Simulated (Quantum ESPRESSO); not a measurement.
# Wannier-interpolated electron–phonon scattering in ZrN (Fm-3m), part 4 of 4

How strongly do phonons scatter the electrons of ZrN (Fm-3m), and how dense must the meshes be?

Quantum ESPRESSO 7.5; DFT LDA, scalar-relativistic, plane waves, PseudoDojo 0.4.1 norm-conserving pseudopotentials.

So far, log mean phonon energy ħω_log (meV): step 8 (coupling and Tc: fine k 16×16×16, q 8×8×8, width 0.15 eV …) 34.4.

### 10. Resistivity, input with a fault, fine q mesh 16×16×16, fine mesh 16×16×16

A variant of the settings follows.

bad.in

```
--
&inputepw
   prefix = 'x'
   outdir = './tmp'
   dvscf_dir = './save'
   elph = .true.
   etf_mem = 1
   nbndsub = 9
   bands_skipped = 'exclude_bands = 1-5'
   use_ws = .true.
   vme = 'wannier'
   asr_typ = 'crystal'
   nk1 = 9
   nk2 = 9
   nk3 = 9
   nq1 = 3
   nq2 = 3
   nq3 = 3
   amass(1) = 91.224
   amass(2) = 14.007
   epwwrite = .false.
   epwread = .true.
   wannierize = .false.
   nkf1 = 16
   nkf2 = 16
   nkf3 = 16
   nqf1 = 16
   nqf2 = 16
   nqf3 = 16
   mp_mesh_k = .true.
   scattering = .true.
   iterative_bte = .true.
   epmatkqread = .false.
   assume_metal = .true.
   int_mob = .false.
   carrier = .false.
   ngaussw = -99
   mob_maxiter = 200
   broyden_beta = 0.7
   fsthick = 0.05
   degaussw = 0.0
   nstemp = 6
   temps = 150 200 273 300 400 500
   restart = .false.
   selecqread = .false.
/
```

On the command line:

```sh
$ OMP_NUM_THREADS=1 mpirun -n 8 epw.x -nk 8 -in bad.in > bad.out
```

What it wrote:

```text
[the first part of the log is left out]
     =============================================================================================
     Start solving iterative Boltzmann Transport Equation
     =============================================================================================
     Iteration number:         1
     =============================================================================================
       Temp     Fermi        DOS        Population SR                 Conductivity
        [K]      [eV]    [states/Ry] [carriers per cell]               [Ohm.cm]^-1
     =============================================================================================
      150.000  18.1929   0.74304E+01   0.00000E+00    0.343999E+06    0.130563E-11   -0.186052E-11
                                      -0.71054E-14    0.117506E-11    0.343999E+06   -0.522250E-12
                                       0.88818E-15    0.979220E-12    0.678926E-11    0.343999E+06
      200.000  18.1927   0.88557E+01   0.00000E+00    0.257050E+06   -0.522250E-12    0.554891E-12
                                      -0.35527E-14    0.522250E-12    0.257050E+06    0.365575E-11
                                      -0.71054E-14    0.104450E-11    0.391688E-11    0.257050E+06
      273.000  18.1928   0.81661E+01   0.00000E+00    0.170608E+06    0.000000E+00   -0.538571E-12
                                       0.53291E-14   -0.130563E-12    0.170608E+06    0.522250E-12
                                       0.35527E-14   -0.391688E-12   -0.156675E-11    0.170608E+06
      300.000  18.1930   0.69504E+01   0.00000E+00    0.148221E+06    0.652813E-13    0.310086E-12
                                       0.71054E-14    0.652813E-13    0.148221E+06    0.000000E+00
                                       0.19984E-14   -0.212164E-12    0.000000E+00    0.148221E+06
      400.000  18.1943   0.20711E+01   0.00000E+00    0.929335E+05    0.456969E-12   -0.571211E-13
                                       0.35527E-14   -0.652813E-13    0.929335E+05   -0.783376E-12
                                       0.22204E-14   -0.652813E-13   -0.130563E-11    0.929335E+05
      500.000  18.1962   0.32378E+00   0.44409E-15    0.627364E+05    0.195844E-12    0.652813E-13
                                      -0.44409E-15   -0.326407E-13    0.627364E+05   -0.391688E-12
                                      -0.33307E-14   -0.408008E-13   -0.326407E-12    0.627364E+05
                                                      0.343999E+06    Max error
     [...]
     Iteration number:        17
     =============================================================================================
       Temp     Fermi        DOS        Population SR                 Conductivity
        [K]      [eV]    [states/Ry] [carriers per cell]               [Ohm.cm]^-1
     =============================================================================================
      150.000  18.1929   0.74304E+01   0.00000E+00    0.353658E+06    0.000000E+00    0.000000E+00
                                       0.35527E-14    0.000000E+00    0.353658E+06   -0.626701E-11
                                       0.00000E+00    0.000000E+00   -0.104450E-11    0.353658E+06
      200.000  18.1927   0.88557E+01   0.35527E-14    0.264279E+06   -0.522250E-12   -0.489610E-12
                                      -0.14211E-13   -0.522250E-12    0.264279E+06   -0.182788E-11
                                       0.66613E-14    0.522250E-12    0.443913E-11    0.264279E+06
      273.000  18.1928   0.81661E+01   0.00000E+00    0.175436E+06    0.130563E-12   -0.946579E-12
                                       0.00000E+00   -0.522250E-12    0.175436E+06    0.130563E-12
                                       0.26645E-14    0.000000E+00   -0.248069E-11    0.175436E+06
      300.000  18.1930   0.69504E+01   0.17764E-14    0.152424E+06    0.652813E-12    0.146883E-12
                                       0.53291E-14    0.652813E-13    0.152424E+06   -0.652813E-12
                                       0.11102E-13    0.228485E-12   -0.652813E-12    0.152424E+06
      400.000  18.1943   0.20711E+01   0.88818E-15    0.955848E+05   -0.652813E-13    0.734415E-13
                                      -0.26645E-14    0.456969E-12    0.955848E+05   -0.195844E-12
                                       0.44409E-15   -0.195844E-12   -0.195844E-12    0.955848E+05
      500.000  18.1962   0.32378E+00   0.00000E+00    0.645326E+05    0.130563E-12    0.652813E-13
                                      -0.17764E-14   -0.979220E-13    0.645326E+05    0.000000E+00
                                       0.00000E+00    0.167283E-12    0.522250E-12    0.645326E+05
                                                      0.633241E-06    Max error
```

The job ended after 12 min (8 MPI ranks of Arm Neoverse N1, shared host).

Numbers from this step:

| Quantity | Value |
| --- | --- |
| iterations | 17 |
| resistivity at 300 K | 6.561 μΩ cm |

Resistivity, by row:

```
T (K)  rho_xx (μΩ cm)  rho_yy  rho_zz  relaxation-time approximation, mean of the axes (μΩ cm)
  150           2.828   2.828   2.828                                                    2.476
  200           3.784   3.784   3.784                                                    3.316
  273             5.7     5.7     5.7                                                    4.997
  300           6.561   6.561   6.561                                                    5.752
  400           10.46   10.46   10.46                                                    9.172
  500            15.5    15.5    15.5                                                    13.59
```

This input has a window narrower than the thermal spread, and its ρ(300 K) = 6.56 μΩ cm is no result.

### 11. Coupling and Tc: fine k 26×26×26, q 13×13×13, width 0.05 eV, window 0.3 eV

The sum is repeated with other meshes, delta width and window to test it.

a2f-3.in

```
--
&inputepw
   prefix = 'x'
   outdir = './tmp'
   dvscf_dir = './save'
   elph = .true.
   etf_mem = 1
   nbndsub = 9
   bands_skipped = 'exclude_bands = 1-5'
   use_ws = .true.
   vme = 'wannier'
   asr_typ = 'crystal'
   nk1 = 9
   nk2 = 9
   nk3 = 9
   nq1 = 3
   nq2 = 3
   nq3 = 3
   amass(1) = 91.224
   amass(2) = 14.007
   epwwrite = .false.
   epwread = .true.
   wannierize = .false.
   nkf1 = 26
   nkf2 = 26
   nkf3 = 26
   nqf1 = 13
   nqf2 = 13
   nqf3 = 13
   mp_mesh_k = .true.
   ephwrite = .true.
   eliashberg = .true.
   liso = .true.
   limag = .true.
   tc_linear = .true.
   tc_linear_solver = 'lapack'
   fsthick = 0.3
   degaussw = 0.05
   degaussq = 0.5
   nqstep = 500
   muc = 0.13
   wscut = 0.3
   nsiter = 500
   nstemp = 7
   temps = 0.5 1.0 2.0 4.0 8.0 16.0 32.0
/
```

On the command line:

```sh
$ OMP_NUM_THREADS=1 mpirun -n 8 epw.x -nk 8 -in a2f-3.in > a2f-3.out
```

What it wrote:

```text
[the first part of the log is left out]
            Electron smearing (eV) =    0.500000000000000D-01
                 Fermi window (eV) =    0.300000000000000D+00
     Finish writing .ephmat files
     ===================================================================
     Memory usage:  VmHWM =        70Mb
                   VmPeak =       546Mb
     ===================================================================
     Finish writing dos file x.dos
     Finish writing phdos files x.phdos and x.phdos_proj
     ===================================================================
     Solve isotropic Eliashberg equations
     ===================================================================
     Finish reading freq file
                  Fermi level (eV) =     1.8212088720E+01
     DOS(states/spin/eV/Unit Cell) =     3.0676127970E-01
            Electron smearing (eV) =     5.0000000000E-02
                 Fermi window (eV) =     3.0000000000E-01
     Nr irreducible k-points within the Fermi shell =        88 out of       511
           3 bands within the Fermi window
     Finish reading egnv file
     Max nr of q-points =       424
     Finish reading ikmap files
     Start reading .ephmat files
     Finish reading .ephmat files
     a2f file is not found to estimate initial gap: calculating a2f files
     Finish reading a2f file
     Electron-phonon coupling strength =    0.7341050
     Estimated Tc using McMillan expression =  12.5609 K for muc =   0.1300
     Estimated Tc using Allen-Dynes modified McMillan expression =  13.0196 K
     Estimated Tc using SISSO machine learning model =  12.6713 K
     Estimated w_log =  35.5528 meV
     Estimated BCS superconducting gap using McMillan Tc =   1.9050 meV
     WARNING WARNING WARNING
     The code may crash since tempsmax =   32.000 K is larger than McMillan Tc =    12.561 K
     Start: Solving (isotropic) linearized Eliashberg equation with solver = lapack
     For the first Temp.    0.50  K
       Total number of frequency points nsiw(     1) =   1108
       Cutoff frequency wscut =     0.3001
     Superconducting transition temp. Tc is the one which has Max. eigenvalue close to 1
      -----------------------------------------------------------------
             Temp.       Max.         nsiw     wscut    Nr. of iters
             (K)       eigenvalue    (itemp)   (eV)      to Converge
      -----------------------------------------------------------------
             0.50      3.0104793     1108      0.3001        1
             1.00      2.5976483      554      0.3002        1
             2.00      2.1866416      277      0.3005        1
             4.00      1.7783308      139      0.3021        1
             8.00      1.3739113       69      0.3010        1
            16.00      0.9753889       35      0.3075        1
            32.00      0.5862126       17      0.3032        1
      -----------------------------------------------------------------
     Finish: Solving (isotropic) linearized Eliashberg equation
```

The job ended after 23 min (8 MPI ranks).

Numbers from this step:

```yaml
coupling_constant_lambda: 0.7341
log_mean_phonon_energy_omega_log: 35.55 meV
density_of_states_at_the_fermi_level: 0.3068 states/eV a spin and cell
fermi_level_on_the_fine_mesh: 18.21 eV
```

The a2F has structure finer than the step of the table below, so its rows give means over 2 meV, whole bins alone (the curve runs from 0.146 to 72.5 meV). Peaks (meV: height): 21.7: 0.912, 26.4: 0.789, 62.0: 1.76.

The a2F by phonon energy; means over each step:

phonon energy (meV), a2F and a bar:
```
        4       0.00 
        6       0.00 
        8       0.00 
       10       0.00 
       12       0.01 
       14       0.01 
       16       0.02 
       18       0.05 #
       20       0.18 ###
       22       0.62 ############
       24       0.31 ######
       26       0.65 ############
       28       0.58 ###########
       30       0.34 ######
       32       0.04 #
       34       0.00 
       36       0.00 
       38       0.00 
       40       0.00 
       42       0.00 
       44       0.00 
       46       0.00 
       48       0.00 
       50       0.00 
       52       0.00 
       54       0.00 
       56       0.00 
       58       0.11 ##
       60       0.65 ############
       62       1.61 ##############################
       64       1.44 ###########################
       66       0.70 #############
       68       0.00 
       70       0.00
```

Tc lies where the eigenvalue is 1; mu* = 0.13. Eigenvalue against temperature:

```csv
T (K),largest eigenvalue of the linearised gap equation
0.5,3.01
1,2.598
2,2.187
4,1.778
8,1.374
16,0.9754
32,0.5862
```

λ = 0.734 and ħω_log = 35.6 meV, against 0.635 and 34.4 with fine k 16×16×16, q 8×8×8, width 0.15 eV (+16 % in λ). The eigenvalue passes 1 near 15 K.

### 12. What came out

```
Wannier functions, band error                                                  : 9 functions; 7 meV r.m.s.
coupling constant λ, fine k 26×26×26, q 13×13×13, width 0.05 eV, window 0.3 eV : 0.734
ħω_log                                                                         : 35.6 meV
Tc at μ* = 0.13, Allen–Dynes                                                   : 13 K
resistivity at 300 K, 20×20×20                                                 : 9.27 μΩ cm, unsound
```

Step 8: Twice the integral of α²F/ω over this curve gives λ = 0.64, half of it from below 27.6 meV. Step 11: The coupling constant from the curve is λ = 0.74; modes below 28.2 meV give half. Step 11: The most distinct maxima of the a2F lie at 21.7, 26.4 and 62.0 meV, the highest at 62.0 meV. On the finest meshes run, ZrN (Fm-3m) has λ = 0.73 and an unconverged phonon-limited resistivity of 9.27 μΩ cm at 300 K. The resistivity rests on one fine mesh, a coarse one, and its convergence is untested: it is no result for this metal. On the finest mesh the adaptive width still reaches 0.46 eV against a window of 0.32 eV; the window, which cuts off final states, was not widened. N(E_F) runs from 0.31 to 0.37 states/eV a spin over these sums; λ is quoted for fine k 26×26×26, q 13×13×13, width 0.05 eV, and it is not converged. The Eliashberg Tc is interpolated in log T between temperatures a factor of two apart, and its μ* acts up to a cut-off of 0.3 eV, so it weighs less than the same number in Allen and Dynes's formula. The relaxed volume lies -4.7 % from the database entry, which shifts the phonons and with them λ and ρ. Over the sums on sound settings, λ spans 0.635 to 0.734, and the Allen–Dynes Tc 8.1 to 13 K. Between 150 and 500 K the resistivity rises by a factor of 3.05, against 3.33 for a straight line through the origin; phonon scattering should fall faster than that line on cooling, so the temperature dependence is not converged. The q mesh of ph.x (3×3×3), the k mesh and smearing of the ground state (9×9×9) and EPW's coarse k mesh (9×9×9) were not varied. Only scattering by harmonic phonons counts; impurities, grain boundaries and thermal expansion are left out, and μ* is typed.

[The logs of pw.x and epw.x are selected lines.]

[Logs are printed without paths, hosts, clocks, repeated set-up lines and the standing remarks that a program may print on its own settings, such as how far it seeks lower states.]

[Hosts, paths, dates, database ids (printed as entryN), source tags and the programs' standing remarks are cut or masked in the printed files.]
